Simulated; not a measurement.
## BP (F-43m): V_B-H2, q = −1

How does the lattice of BP (F-43m) respond to V_B-H2 at charge −1, and which states lie at the filling edge? The model is a cell of 54 host atoms with 1 B taken out and 2 H put in.

Calculated with an electronic-structure code; plane-wave PAW DFT, r2SCAN; relaxation and single points of a defect supercell at fixed charge in a uniform background.

## 1. The starting structure

The cell holds 55 atoms: 26 B, 27 P and 2 H. Its edges and angles: a = 9.623 Å, b = 9.623 Å, c = 9.623 Å, α = 60.0°, β = 60.0°, γ = 60.0°. It derives from BP (space group F-43m). Nearest the centre at fractional (0.667, 0.333, 0.667): H55 at 0.46 Å, H54 at 0.46 Å, P22 at 1.96 Å, P24 at 1.96 Å, P40 at 1.96 Å, P28 at 1.96 Å, B35 at 3.21 Å, B29 at 3.21 Å. The cell carries charge −1.

Coordinates:

```xyz
55
Lattice="0.0000 6.8046 6.8046 6.8046 0.0000 6.8046 6.8046 6.8046 0.0000" Properties=species:S:1:pos:R:3 pbc="T T T"
B     0.0000    0.0000    0.0000
P     3.4023    3.4023    3.4023
B     2.2682    2.2682    0.0000
P     5.6705    5.6705    3.4023
B     4.5364    4.5364    0.0000
P     7.9386    7.9386    3.4023
B     2.2682    0.0000    2.2682
P     5.6705    3.4023    5.6705
B     4.5364    2.2682    2.2682
P     7.9386    5.6705    5.6705
B     6.8046    4.5364    2.2682
P    10.2068    7.9386    5.6705
B     4.5364    0.0000    4.5364
P     7.9386    3.4023    7.9386
B     6.8046    2.2682    4.5364
P    10.2068    5.6705    7.9386
B     9.0727    4.5364    4.5364
P    12.4750    7.9386    7.9386
B     0.0000    2.2682    2.2682
P     3.4023    5.6705    5.6705
B     2.2682    4.5364    2.2682
P     5.6705    7.9386    5.6705
B     4.5364    6.8046    2.2682
P     7.9386   10.2068    5.6705
B     2.2682    2.2682    4.5364
P     5.6705    5.6705    7.9386
B     4.5364    4.5364    4.5364
P     7.9386    7.9386    7.9386
B     6.8046    6.8046    4.5364
P    10.2068   10.2068    7.9386
B     4.5364    2.2682    6.8046
P     7.9386    5.6705   10.2068
B     6.8046    4.5364    6.8046
P    10.2068    7.9386   10.2068
B     9.0727    6.8046    6.8046
P    12.4750   10.2068   10.2068
B     0.0000    4.5364    4.5364
P     3.4023    7.9386    7.9386
B     2.2682    6.8046    4.5364
P     5.6705   10.2068    7.9386
B     4.5364    9.0727    4.5364
P     7.9386   12.4750    7.9386
B     2.2682    4.5364    6.8046
P     5.6705    7.9386   10.2068
B     4.5364    6.8046    6.8046
P     7.9386   10.2068   10.2068
P    10.2068   12.4750   10.2068
B     4.5364    4.5364    9.0727
P     7.9386    7.9386   12.4750
B     6.8046    6.8046    9.0727
P    10.2068   10.2068   12.4750
B     9.0727    9.0727    9.0727
P    12.4750   12.4750   12.4750
H     6.5373    8.8055    6.5373
H     7.0718    9.3400    6.5373
```

Screening for the image-charge correction: ε∞ = 9.31, ε0 = 9.42, computed on the host (DFPT, PBEsol, on the r2SCAN cell), and a cell off the functional's own equilibrium shifts the ionic part.

The cell's shortest repeat is 9.6 Å.

## 2. Geometry, r2SCAN

Each atom starts 0.05 Å or so off its site in a random direction: a symmetric start keeps its symmetry, and would miss off-centre moves and Jahn–Teller distortions. Forces are taken on a 2×2×2 shifted mesh. The cell holds 1 electron more than the neutral one, with a uniform background that keeps it neutral on the whole.

qm1.relax/input.yaml reads:

```yaml
crystal:
  lattice:
    - [0.0, 2.26818541, 2.26818541]
    - [2.26818541, 0.0, 2.26818541]
    - [2.26818541, 2.26818541, 0.0]
  atoms:
    - { symbol: B, position: [0.0, 0.0, 0.0] }
    - { symbol: P, position: [0.75, 0.75, 0.75] }
  supercell: [3, 3, 3]
  defects:
    - { vacancy: 46 }
    - { interstitial: { symbol: H, position: [0.647028, 0.313695, 0.647028] } }
    - { interstitial: { symbol: H, position: [0.647028, 0.313695, 0.725582] } }
total_charge: -1
basis:
  ecutwfc: 500
  xc_grid: 2
hamiltonian:
  xc: r2scan
  pseudopotentials: { kind: paw, paw: { folder: soft_1 } }
kpoints:
  mp_grid: { grid: [2, 2, 2], shift: [0.5, 0.5, 0.5] }
scf:
  occupations: { method: fixed }
  max_iter: 60
output:
  forces: true
  charged_corrections:
    epsilon: 9.31
    static_epsilon: 9.42
    defect_position: [0.666667, 0.333333, 0.666667]
relax:
  f_tol: 0.02
  max_steps: 80
  random_displacement: { amplitude: 0.05, seed: 1520 }
checkpoint:
  write: "../qm1.relax.run"
  compress: false
  write_wavefunctions: true
  write_every: 100000
```

Started as:

```bash
dft run input.yaml --threads 4 --pin off --max-ram 7536MiB --backend cpu --events-out ev --progress --plain --runs-dir out
```

Numbers of over 12 decimals in the logs are rounded to 6 here.

Log:

```text
[... repeated set-up lines and file paths are left out, and long positions are rounded to six places ...]
Engine: dft, aarch64-unknown-linux-gnu
Pseudopotentials: kind: paw
Pseudopotential: B, paw, valence charge 3, recommended cutoff 500 eV (meta_gga), soft_1/B.paw
Pseudopotential: P, paw, valence charge 5, recommended cutoff 500 eV (meta_gga), soft_1/P.paw
Pseudopotential: H, paw, valence charge 1, recommended cutoff 500 eV (meta_gga), soft_1/H.paw
Functional definition: r2SCAN
  parameter k0 = 0.174
  parameter k1 = 0.065
  parameter a1 = 4.9479
  exchange = r2scan_x(k0 = k0, k1 = k1, a1 = a1)
  correlation = r2scan_c
Crystal: 55 atoms, lattice volume = 630.129 Å³
Basis set: ecut = 500 eV, 16049 PW (Γ), exchange–correlation on 144×144×144 points (8 copies of the dense FFT grid, shifted against one another)
Bands: 163, of which v1, the nominal top of the filled ones, is band 108 counted from 1 (107 counted from 0)
Symmetry: 1 space group operations
k-points: 4 of 8 (time reversal used)
Non-local potential: B, projectors of the file, l = 0: 2, l = 1: 2, l = 2: 1
Non-local potential: P, projectors of the file, l = 0: 2, l = 1: 2, l = 2: 1
Non-local potential: H, projectors of the file, l = 0: 2, l = 1: 1
PAW form: soft (Blöchl's): semilocal exchange-correlation on the pseudo side does not see the compensation charge
PAW frozen core: B, regenerated for the run's functional (the file was generated under x = pbe(κ = 0.804, μ = 0.219515), c = pbe(β = 0.066725))
PAW frozen core: P, regenerated for the run's functional (the file was generated under x = pbe(κ = 0.804, μ = 0.219515), c = pbe(β = 0.066725))
PAW one-centre angular grid: B, 302 points (default); XC on 223 of its mesh's 2233 points in the sphere
PAW one-centre angular grid: P, 302 points (default); XC on 160 Gauss nodes
PAW one-centre angular grid: H, 302 points (default); XC on 160 Gauss nodes
Initial density: superposition of atomic densities (chi_scale 0.1, normalization cell, long waves kept (reshape's long-wave potential 0.03 eV rms))
Initial wavefunctions: pseudopotential atomic-orbital guess
Functional: x = r2scan, c = r2scan; τ floored in thin density (d = 2e-4 eV/Å³)
SCF iter   1: F=—  HF=-24620.351413 eV  |F-HF|=—  |Δ(HF+E_count)|=         —  Δρ=8.61e-2  dr2=5.08e1  dr2_τ=5.75e0  ethr=3.10e-3  ⟨swp⟩=6.0  Hψ=2326  notcnv=0  defer=206
preconditioner: auto → Resta (q_TF=auto, 2.282 Å⁻¹)  ε∞=4.4  [insulator: Δε(μ)=1.138 eV  Ē_g=11.735 eV  n_scr=136 (ndim 8)  ℏωp=21.7 eV  f_vac=0.000  ε∞_Penn≈4.4]
SCF iter   2: F=—  HF=-24610.957672 eV  |F-HF|=—  |Δ(HF+E_count)|=    9.39e0  Δρ=4.27e-2  dr2=1.10e1  dr2_τ=2.46e-1  ethr=3.10e-3  ⟨swp⟩=3.0  Hψ=1157  notcnv=0  defer=211
SCF iter   3: F=—  HF=-24609.864885 eV  |F-HF|=—  |Δ(HF+E_count)|=    1.09e0  Δρ=8.48e-3  dr2=4.88e-1  dr2_τ=1.72e-2  ethr=3.10e-3  ⟨swp⟩=3.0  Hψ=920  notcnv=0  defer=197
SCF iter   4: F=—  HF=-24609.886773 eV  |F-HF|=—  |Δ(HF+E_count)|=   2.19e-2  Δρ=1.44e-3  dr2=8.92e-3  dr2_τ=6.59e-4  ethr=2.26e-4  ⟨swp⟩=3.2  Hψ=906  notcnv=0  defer=212
SCF iter   5: F=—  HF=-24609.890622 eV  |F-HF|=—  |Δ(HF+E_count)|=   3.85e-3  Δρ=2.30e-4  dr2=4.73e-4  dr2_τ=2.88e-5  ethr=4.13e-6  ⟨swp⟩=2.8  Hψ=983  notcnv=0  defer=212
SCF iter   6: F=—  HF=-24609.890700 eV  |F-HF|=—  |Δ(HF+E_count)|=   7.87e-5  Δρ=5.83e-5  dr2=1.83e-5  dr2_τ=7.95e-7  ethr=2.19e-7  ⟨swp⟩=2.0  Hψ=897  notcnv=0  defer=212
SCF iter   7: F=-24609.890702 eV  HF=-24609.890702 eV  |F-HF|=2.83e-7  |Δ(HF+E_count)|=   2.15e-6  Δρ=7.49e-6  dr2=4.99e-7  dr2_τ=4.69e-8  ethr=4.63e-9  ⟨swp⟩=5.0  Hψ=2087  notcnv=0
SCF 1 converged in 7 iterations: F = -24609.890702 eV  dr2 = 4.99e-7
  greatest PAW one-centre occupation: 0.774 electrons in one spin orbital (limit 2), on the P atom at site 39 (counted from 0), in its partial waves of l = 0
relax step   1: F+E_penalty+E_count = -24609.89070210 eV  Δ(F+E_penalty+E_count) = +0.000e0 eV  max|allowed force component| = 4.531e0 eV/Å  Δτ_max = 0.0000 Å  (7 SCF iters, dr2 threshold 1.00e-5 eV, accepted)
[... the SCF cycles and remarks between the steps are left out from here to the last step ...]
relax step   2: F+E_penalty+E_count = -24611.84877597 eV  Δ(F+E_penalty+E_count) = -1.958e0 eV  max|allowed force component| = 2.142e0 eV/Å  Δτ_max = 0.1688 Å  (5 SCF iters, dr2 threshold 1.00e-4 eV, accepted)
relax step   3: F+E_penalty+E_count = -24612.54067013 eV  Δ(F+E_penalty+E_count) = -6.919e-1 eV  max|allowed force component| = 6.120e-1 eV/Å  Δτ_max = 0.1195 Å  (5 SCF iters, dr2 threshold 1.00e-4 eV, accepted)
relax step   4: F+E_penalty+E_count = -24612.71037751 eV  Δ(F+E_penalty+E_count) = -1.697e-1 eV  max|allowed force component| = 5.682e-1 eV/Å  Δτ_max = 0.2000 Å  (5 SCF iters, dr2 threshold 3.06e-5 eV, accepted)
relax step   5: F+E_penalty+E_count = -24612.78042715 eV  Δ(F+E_penalty+E_count) = -7.005e-2 eV  max|allowed force component| = 3.292e-1 eV/Å  Δτ_max = 0.2000 Å  (4 SCF iters, dr2 threshold 2.63e-5 eV, accepted)
relax step   6: F+E_penalty+E_count = -24612.82809164 eV  Δ(F+E_penalty+E_count) = -4.766e-2 eV  max|allowed force component| = 1.577e-1 eV/Å  Δτ_max = 0.1617 Å  (4 SCF iters, dr2 threshold 3.64e-5 eV, accepted)
relax step   7: F+E_penalty+E_count = -24612.85862964 eV  Δ(F+E_penalty+E_count) = -3.054e-2 eV  max|allowed force component| = 2.775e-1 eV/Å  Δτ_max = 0.1951 Å  (5 SCF iters, dr2 threshold 5.70e-6 eV, accepted)
relax step   8: F+E_penalty+E_count = -24612.87655823 eV  Δ(F+E_penalty+E_count) = -1.793e-2 eV  max|allowed force component| = 1.091e-1 eV/Å  Δτ_max = 0.1517 Å  (5 SCF iters, dr2 threshold 1.77e-5 eV, accepted)
relax step   9: F+E_penalty+E_count = -24612.88000340 eV  Δ(F+E_penalty+E_count) = -3.445e-3 eV  max|allowed force component| = 1.480e-1 eV/Å  Δτ_max = 0.2000 Å  (6 SCF iters, dr2 threshold 1.84e-6 eV, accepted)
relax step  10: F+E_penalty+E_count = -24612.88563917 eV  Δ(F+E_penalty+E_count) = -5.636e-3 eV  max|allowed force component| = 2.325e-2 eV/Å  Δτ_max = 0.0156 Å  (4 SCF iters, dr2 threshold 3.39e-6 eV, accepted)
relax step  11: F+E_penalty+E_count = -24612.88389284 eV  Δ(F+E_penalty+E_count) = +1.746e-3 eV  max|allowed force component| = 3.521e-2 eV/Å  Δτ_max = 0.0745 Å  (6 SCF iters, rejected (line search))
relax step  12: F+E_penalty+E_count = -24612.88565589 eV  Δ(F+E_penalty+E_count) = -1.672e-5 eV  max|allowed force component| = 3.055e-2 eV/Å  Δτ_max = 0.0088 Å  (6 SCF iters, accepted)
SCF iter   1: F=—  HF=-24612.885983 eV  |F-HF|=—  |Δ(HF+E_count)|=         —  Δρ=3.43e-4  dr2=7.16e-4  dr2_τ=5.60e-5  ethr=3.17e-6  ⟨swp⟩=5.0  Hψ=1308  notcnv=0  defer=212
SCF iter   2: F=—  HF=-24612.885959 eV  |F-HF|=—  |Δ(HF+E_count)|=   2.40e-5  Δρ=1.90e-4  dr2=1.61e-4  dr2_τ=3.21e-6  ethr=3.32e-7  ⟨swp⟩=2.0  Hψ=695  notcnv=0  defer=208
SCF iter   3: F=—  HF=-24612.885945 eV  |F-HF|=—  |Δ(HF+E_count)|=   1.37e-5  Δρ=2.80e-5  dr2=3.81e-6  dr2_τ=1.59e-7  ethr=7.46e-8  ⟨swp⟩=2.5  Hψ=929  notcnv=0  defer=200
SCF iter   4: F=—  HF=-24612.885744 eV  |F-HF|=—  |Δ(HF+E_count)|=   2.01e-4  Δρ=5.12e-6  dr2=1.81e-7  dr2_τ=6.65e-9  ethr=1.76e-9  ⟨swp⟩=2.0  Hψ=758  notcnv=0  defer=199
SCF iter   5: F=-24612.885744 eV  HF=-24612.885744 eV  |F-HF|=8.29e-10  |Δ(HF+E_count)|=   8.92e-8  Δρ=1.37e-6  dr2=1.33e-8  dr2_τ=9.51e-10  ethr=4.63e-11  ⟨swp⟩=5.0  Hψ=2065  notcnv=0
SCF 13 converged in 5 iterations: F = -24612.885744 eV  dr2 = 1.33e-8
relax step  13: F+E_penalty+E_count = -24612.88574411 eV  Δ(F+E_penalty+E_count) = -8.822e-5 eV  max|allowed force component| = 5.766e-3 eV/Å  Δτ_max = 0.0148 Å  (5 SCF iters, accepted)
NSCF: frozen V_eff on 4 k-points
the band table was solved once a step of the walk had ended and its energy, with any forces and stress, was formed, with the checks that follow a solve (3992 applications of the Hamiltonian). They found nothing against the state; [...]
iter 1 solved again at ethr=6.15e-12 eV; its pass at ethr=3.10e-3 eV (dr2=1.33e-8 eV) is discarded
SCF iter   1: F=—  HF=-24612.885744 eV  |F-HF|=—  |Δ(HF+E_count)|=         —  Δρ=1.37e-6  dr2=1.33e-8  dr2_τ=9.51e-10  ethr=6.15e-12  ⟨swp⟩=1.0  Hψ=1820  notcnv=0
SCF iter   2: F=-24612.885744 eV  HF=-24612.885744 eV  |F-HF|=1.74e-9  |Δ(HF+E_count)|=   2.32e-9  Δρ=7.91e-7  dr2=3.73e-9  dr2_τ=8.66e-11  ethr=6.15e-12  ⟨swp⟩=3.0  Hψ=1355  notcnv=0
SCF 14 converged in 2 iterations: F = -24612.885744 eV  dr2 = 3.73e-9
NSCF: frozen V_eff on 4 k-points
the band table was solved once a step of the walk had ended and its energy, with any forces and stress, was formed, with the checks that follow a solve (2466 applications of the Hamiltonian). They found nothing against the state; [...]
SCF converged after 2 iterations
Free energy (F): -24612.885744 eV
Harris-Foulkes:  -24612.885744 eV  (|F-HF|=1.74e-9)
Internal energy: -24612.885744 eV  (E = F + TS)
E sigma→0 (E₀):  -24612.885744 eV
Fermi energy:    9.588858 eV
--- Per-component energies (eV) ---
  E_band       = 497.286954
  E_kinetic    = 3259.891495
  E_local      = -1661.037199  (includes V_loc(G=0)·N_el)
  E_nonlocal   = 1047.250946
  E_hartree    = 469.088626
  E_xc         = -2739.361221
  E_vxc        = -2944.680055  (∫ρ·V_xc dr)
  E_paw        = -17354.654713  (= ΣΔE_a)
  E_vpaw       = -276.129205  (= ΣTr[D̂ρ^β])
  E_aug_tail   = -0.000137  (compensation charges beyond the density's cutoff)
  E_vtau       = 133.813834  (kinetic-family band-sum trace: ∫τ·v_τ [+ j·A + Jᵃ·Aᵃ] dr)
  E_ewald      = -7631.131303
  E_core_change = -2.932238  (= ΣΔE_core)
  E_smearing   = -0.000000  (= −TS)
  E_closure    = 0.000000  (closes the sum)
  E_deformation_potential = -16.129116  (in the stress; not in F)
  Σ components = -24612.885744   (vs F -24612.885744, Δ=0.00e0)
--- Forces (eV/Å), atoms counted from 1 ---
  atom   1  B     -0.00017437    -0.00004488     0.00021747
  atom   2  P      0.00072504    -0.00032445     0.00089208
  [... 19 atoms left out ...]
  atom  22  P     -0.00148289    -0.00173132     0.00111804
  [... 1 atom left out ...]
  atom  24  P      0.00001761    -0.00328989     0.00518940
  [... 3 atoms left out ...]
  atom  28  P      0.00052037     0.00164829    -0.00393428
  atom  29  B     -0.00035232    -0.00068246    -0.00007055
  [... 5 atoms left out ...]
  atom  35  B     -0.00148013     0.00037190     0.00150563
  [... 4 atoms left out ...]
  atom  40  P     -0.00167503    -0.00417333    -0.00498998
  atom  41  B     -0.00077355     0.00249821     0.00005355
  [... 3 atoms left out ...]
  atom  45  B     -0.00057077    -0.00021328     0.00088181
  [... 8 atoms left out ...]
  atom  54  H     -0.00034716     0.00587114     0.00545016
  atom  55  H      0.00335125    -0.00025292    -0.00344554
  max |Σ_I F_I| component: 6.38e-3 eV/Å
--- Charged-cell corrections in eV (Makov–Payne, q = -1.000 e, ε = 9.420) ---
  F (periodic)     = -24612.885744  (uncorrected; the corrections below are reported, never added to it)
  E_corr1          = +0.257494  (monopole, q²α_M/2εL)
  F Makov-Payne    = -24612.628250  (F + E_corr1; no measured alignment; for a localised charge, not one spread in a band: unchecked)
  no potential alignment in this run, which stands beside a crystal: run the host's input off dft write-host-input, and read the two finished runs by dft place-levels (neither reads a slab, a wire or a sheet, whose cell leaves a vacuum)
--- Band table (eV) ---
  k-point 0: bands = ["-7.0536", "-6.0280", "-5.4109", "-5.3817", [... 155 left out ...] "15.5700", "15.6618", "15.6968", "16.6821"]
  k-point 1: bands = ["-6.7178", "-6.3472", "-6.0215", "-5.6939", [... 155 left out ...] "15.5900", "15.7107", "15.7318", "15.7455"]
  [... further k-points left out ...]
--- Relaxed structure (13 steps of the walk, 12 accepted, 0 SCFs on fresh bases) ---
  F+E_penalty+E_count = -24612.88574411 eV   max|allowed force component| = 5.766e-3 eV/Å
  atoms:
    - { symbol: B, position: [-0.001552, 0.000109, -9.848722735480639e-5] }
    - { symbol: P, position: [0.247762, 0.250046, 0.250939] }
    [... 19 atoms left out ...]
    - { symbol: P, position: [0.581449, 0.249149, 0.584023] }
    [... 1 atom left out ...]
    - { symbol: P, position: [0.575853, 0.249629, 0.929700] }
    [... 3 atoms left out ...]
    - { symbol: P, position: [0.583736, 0.583321, 0.580905] }
    - { symbol: B, position: [0.332499, 0.332526, 0.666501] }
    [... 5 atoms left out ...]
    - { symbol: B, position: [0.335274, 0.666644, 0.664847] }
    [... 4 atoms left out ...]
    - { symbol: P, position: [0.923835, 0.244552, 0.579359] }
    - { symbol: B, position: [0.663985, 0.001005, 0.664178] }
    [... 3 atoms left out ...]
    - { symbol: B, position: [0.663963, 0.332268, 0.335842] }
    [... 8 atoms left out ...]
    - { symbol: H, position: [0.743516, 0.269002, 0.608503] }
    - { symbol: H, position: [0.609716, 0.359821, 0.752226] }
```

It took 4.6 min on 4 threads of Arm Neoverse V1, shared host; peak memory 3 GiB.

Relaxation path:

| step | energy less that of the first step (eV) | largest force component (eV/Å) |
| --- | --- | --- |
| 1 | 0.0000 | 4.5308 |
| 2 | -1.9581 | 2.1425 |
| 3 | -2.6500 | 0.6120 |
| 4 | -2.8197 | 0.5682 |
| 5 | -2.8897 | 0.3292 |
| 6 | -2.9374 | 0.1577 |
| 7 | -2.9679 | 0.2775 |
| 8 | -2.9859 | 0.1091 |
| 9 | -2.9893 | 0.1480 |
| 10 | -2.9949 | 0.0232 |
| 11 | -2.9932 | 0.0352 |
| 12 | -2.9950 | 0.0306 |
| 13 | -2.9950 | 0.0058 |

Relaxation step 11 was tried and not accepted.

The atoms that moved most (Å, from the sites as typed, ahead of the random displacement, the mean shift of all atoms taken out):

| atom | dx | dy | dz | length |
| --- | --- | --- | --- | --- |
| H54 | -0.565 | 0.396 | 0.355 | 0.776 |
| H55 | 0.496 | -0.071 | 0.062 | 0.505 |
| P24 | 0.087 | 0.040 | -0.051 | 0.109 |
| P40 | -0.063 | 0.024 | 0.014 | 0.069 |
| B43 | 0.039 | 0.015 | -0.024 | 0.049 |
| B25 | 0.028 | 0.003 | -0.026 | 0.039 |
| B52 | 0.002 | -0.036 | -0.010 | 0.038 |
| B5 | -0.033 | 0.013 | 0.012 | 0.037 |

The largest force component ends at 0.0058 eV/Å, within the tolerance of 0.02 eV/Å. The energy fell by 3.00 eV, counted from the randomly displaced start.

The atoms nearest to the centre after the run:

```
atom  distance (Å)
 H55         0.814
 H54         0.847
 P28         1.964
 P22         1.980
 P40         2.021
 P24         2.067
 B11         3.172
 B37         3.185
 B35         3.198
 B52         3.199
 B45         3.202
  B9         3.217
 B29         3.220
 B50         3.223
 B41         3.223
  B5         3.239
```

Neighbours of the added atoms: H54: P40 1.52, H55 1.62, P22 1.80 Å; H55: P24 1.46, H54 1.62, P28 1.93 Å.

Among the atoms that came to bonding distance: P40–H54 1.52 Å (from 2.16).

(Part 1 of 2 ends here.)

[Logs are printed without paths, hosts, clocks, repeated set-up lines and the standing remarks that a program may print on its own settings, such as how far it seeks lower states.]

[Hosts, paths, dates, database ids (printed as entryN), source tags and the programs' standing remarks are cut or masked in the printed files.]

[A defect's name tells the site on which it was built; relaxed atoms can leave that site.]

[For some hosts the program warned that the k-mesh of the response run may be too coarse for force constants and the static dielectric constant; such warnings are not shown here.]
